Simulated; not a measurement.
# NaVF3 with antiparallel moments: spectral function in the small cell's zone, part 3 of 3

Aim: the bands of NaVF3 with antiparallel moments unfolded onto the small cell's zone, to see what the magnetic order does to them.

DFT, r2SCAN+U, plane-wave PAW, default files, scalar-relativistic.

So far, gap on the k-mesh (eV): step 2 (effective bands) 1.18. Also absolute magnetization (μB): step 2 6.03.

**3. The host crystal (continued)**

Electronic bands along the path, in eV, zero at the valence-band maximum; # counts the bands kept:

```csv
point,up #10,up #11,up #12,up #13,down #10,down #11,down #12,down #13
Γ,-1.15,-1.15,-1.15,1.02,1.33,4.57,4.57,4.57
0.55 of the way,-1.13,-0.76,-0.76,1.99,2.29,4.61,4.69,4.87
X,-1.12,-0.48,-0.48,3.42,3.85,4.20,4.64,4.70
0.55 of the way,-0.74,-0.47,-0.22,3.60,4.38,4.75,4.95,5.15
M,-0.46,-0.46,-0.02,3.70,4.93,4.99,5.19,5.19
0.45 of the way,-0.75,-0.74,-0.46,2.81,3.12,4.90,4.93,4.93
Γ,-1.15,-1.15,-1.15,1.02,1.33,4.57,4.57,4.57
0.45 of the way,-0.63,-0.59,-0.59,2.92,3.19,4.97,5.04,5.04
R,0.00,0.00,0.00,5.31,5.45,5.60,5.60,5.60
0.55 of the way,-0.60,-0.30,-0.27,4.16,4.54,5.07,5.30,5.33
X,-1.12,-0.48,-0.48,3.42,3.85,4.20,4.64,4.70
jump to R,0.00,0.00,0.00,5.31,5.45,5.60,5.60,5.60
0.55 of the way,-0.27,-0.27,-0.01,4.39,5.04,5.37,5.37,5.63
M,-0.46,-0.46,-0.02,3.70,4.93,4.99,5.19,5.19
```

Of the projections kept (V s, V d, Na s, F s, F p, not projected), the largest for each band there; the rest of the weight can lie on other orbitals:

```csv
point,up #10,up #11,up #12,up #13,down #10,down #11,down #12,down #13
Γ,V d 1.00,V d 1.00,V d 1.00,Na s 0.69,Na s 0.74,V d 0.97,V d 0.97,V d 0.97
X,V d 1.00,V d 0.89,V d 0.89,V d 0.95,Na s 0.86,V s 0.53,V d 0.98,V d 0.95
M,V d 0.90,V d 0.90,V d 0.85,V d 0.88,Na s 0.45,V d 0.89,V d 0.95,V d 0.95
Γ,V d 1.00,V d 1.00,V d 1.00,Na s 0.69,Na s 0.74,V d 0.97,V d 0.97,V d 0.97
R,V d 0.85,V d 0.85,V d 0.85,Na s 0.99,Na s 0.99,V d 0.91,V d 0.91,V d 0.91
X,V d 1.00,V d 0.89,V d 0.89,V d 0.95,Na s 0.86,V s 0.53,V d 0.98,V d 0.95
```

Simulated valence spectra by photon energy, shown to 13 eV, since a deeper line would dwarf them at some energies; the 100 % can be that line's tail at the edge; this run's widths, added to any smearing of the DOS itself: Gaussian 0.3 eV, Lorentzian 0.05 eV plus 0.03 an eV of depth. Intensity against binding energy, zero at the valence-band maximum; values in % of the maximum within 13 eV:

```csv
binding energy (eV),21.2 eV,150 eV,1486.7 eV,5414.7 eV,9251.7 eV
-1,0.300,0.393,0.541,0.917,1.23
0,11.4,15.2,13.6,9.29,7.78
1,14.4,19.7,17.5,11.3,9.15
2,0.617,0.731,0.920,1.41,1.82
3,0.822,0.889,1.12,1.72,2.19
4,1.82,1.87,2.12,2.77,3.28
5,17.3,17.0,17.1,16.9,16.4
6,74.0,73.0,73.3,73.6,73.0
7,88.8,89.0,89.3,91.4,94.2
8,12.0,12.1,14.4,27.6,42.6
9,1.56,1.66,2.19,3.87,5.38
10,0.697,0.812,1.33,2.76,3.92
11,0.404,0.536,1.11,2.62,3.81
12,-,0.418,1.07,2.77,4.08
```

Recipe: projected DOS times atomic cross section and asymmetry factor (unpolarised light, 90° from the beam), occupied states only, Fermi edge at 77 K, a Lorentzian width of 0.05 eV growing by 0.03 eV per eV of binding energy, and a resolution of 0.3 eV. Curves are cut 10 eV under the photon energy, above any shell that the free atom's threshold puts out of reach, or at the lower edge of the window: 11.2 eV at 21.2 eV, 27.8 eV at 150 eV, 27.8 eV at 1486.7 eV, 27.8 eV at 5414.7 eV and 27.8 eV at 9251.7 eV. Matrix elements of the solid and inelastic losses aren't modelled, nor non-dipole terms, which matter above 3 keV.

Share of each shell in the spectrum's area (%), by photon energy:

```csv
shell,21.2 eV,150 eV,1486.7 eV,5414.7 eV,9251.7 eV
V 4s,0.0,0.1,0.6,1.6,2.2
V 3d,15.2,11.0,3.2,0.7,0.3
Na 2p,0.0,31.1,17.0,6.7,4.3
F 2s,0.0,15.9,65.2,86.0,90.1
F 2p,84.7,41.9,13.9,4.8,2.9
```

Cross sections used, in Mb an electron:

```csv
shell,21.2 eV,150 eV,1486.7 eV,5414.7 eV,9251.7 eV
V 4s,0.075,0.013,2.5e-4,1.5e-5,3.8e-6
V 3d,2.0,0.22,1.4e-4,7.1e-7,6.8e-8
Na 2p,-,0.35,4.4e-4,4.1e-6,5.2e-7
F 2s,-,0.17,0.0014,4.0e-5,8.0e-6
F 2p,2.0,0.16,1.3e-4,1.0e-6,1.2e-7
```

At this lattice the functional leaves a pressure of -3.7 GPa, which narrows the bands against the functional's own equilibrium.

**4. Results**

* least gap of the main run, on its meshes and path: 1.18 eV
* valence top among the solved points: 0.00 eV, weight 0.50 at (0.00, 0.50, 0.50) of the small cell's zone
* conduction bottom among the solved points: 1.18 eV, weight 0.99 at (0.00, 0.00, 0.00) of the small cell's zone
* weight of the stored levels near the edges (6 eV each way at most) held by levels of under half a state: 21 %, in 7.3 levels a point
* strongest listed peak within 13 eV of the zero, at 1486.7 eV: 6.9 eV binding, mostly F 2p
* strongest listed peak within 13 eV of the zero, at 21.2 eV: 6.9 eV binding, mostly F 2p
* V 3d centre of the filled part: -2.38 eV (3.5 states an atom)

In NaVF3 with antiparallel moments, 38 % of the unfolded weight of the stored levels near the edges (6 eV each way at most) lies in levels of weight 0.8 or more, which follow one band of the small cell, and 21 % in levels under 0.5 (counting the strongest levels, 40 or so a point); close or degenerate levels can share a band's weight without a visible splitting, and the cell has a gap of 1.18 eV. At 21.2 eV the valence spectrum has its highest listed peaks within 10.8 eV at 0.4 eV (V 3d), 5.6 eV (F 2p) and 6.9 eV (F 2p). At 1486.7 eV the valence spectrum has its highest listed peaks within 13 eV at 0.4 eV (V 3d), 5.6 eV (F 2p) and 6.9 eV (F 2p), and the deeper F 2s line at 25.7 eV is higher still. The shell named is the one with most of the intensity, cross sections included, not always the one with most states there. In the main run, from 1486.7 eV towards hard X-rays the F 2s share grows by 20 points, as its cross section falls more slowly with photon energy than those of the shells it gains on. The state is magnetic, reached from one typed start. The structure comes from a computed Materials Project entry, not from a measurement. Semilocal Kohn–Sham gaps are too small. Point labels of the unfolded spectra are those of the small cell's ideal zone; band tables of other cells use their own zones, and a strained cell shifts the points a little. In an ordered cell, fractional weights come from the new period, which folds the small cell's bands onto each other and mixes them.

What the underlying runs cost (r2SCAN+U, spin-polarised, NaVF3, cutoff 500 eV), all on 4 threads of AMD EPYC 9R14 (Zen 4), shared host:

| run | atoms | k-mesh | dense mesh | wall time |
| --- | --- | --- | --- | --- |
| SCF, states at listed k-points and DOS | 10 | 4×6×6 | – | 20 s |
| SCF, bands and DOS | 5 | 8×8×8 | 10×10×10 | 13 s |

[Logs are printed without paths, hosts, clocks, repeated set-up lines and the standing remarks that a program may print on its own settings, such as how far it seeks lower states.]

[Hosts, paths, dates, database ids (printed as entryN), source tags and the programs' standing remarks are cut or masked in the printed files.]

[Maps of the electrostatic potential energy from the program leave out the sawtooth potential of an applied field or a dipole correction, so their vacuum need not be flat; work functions include it.]
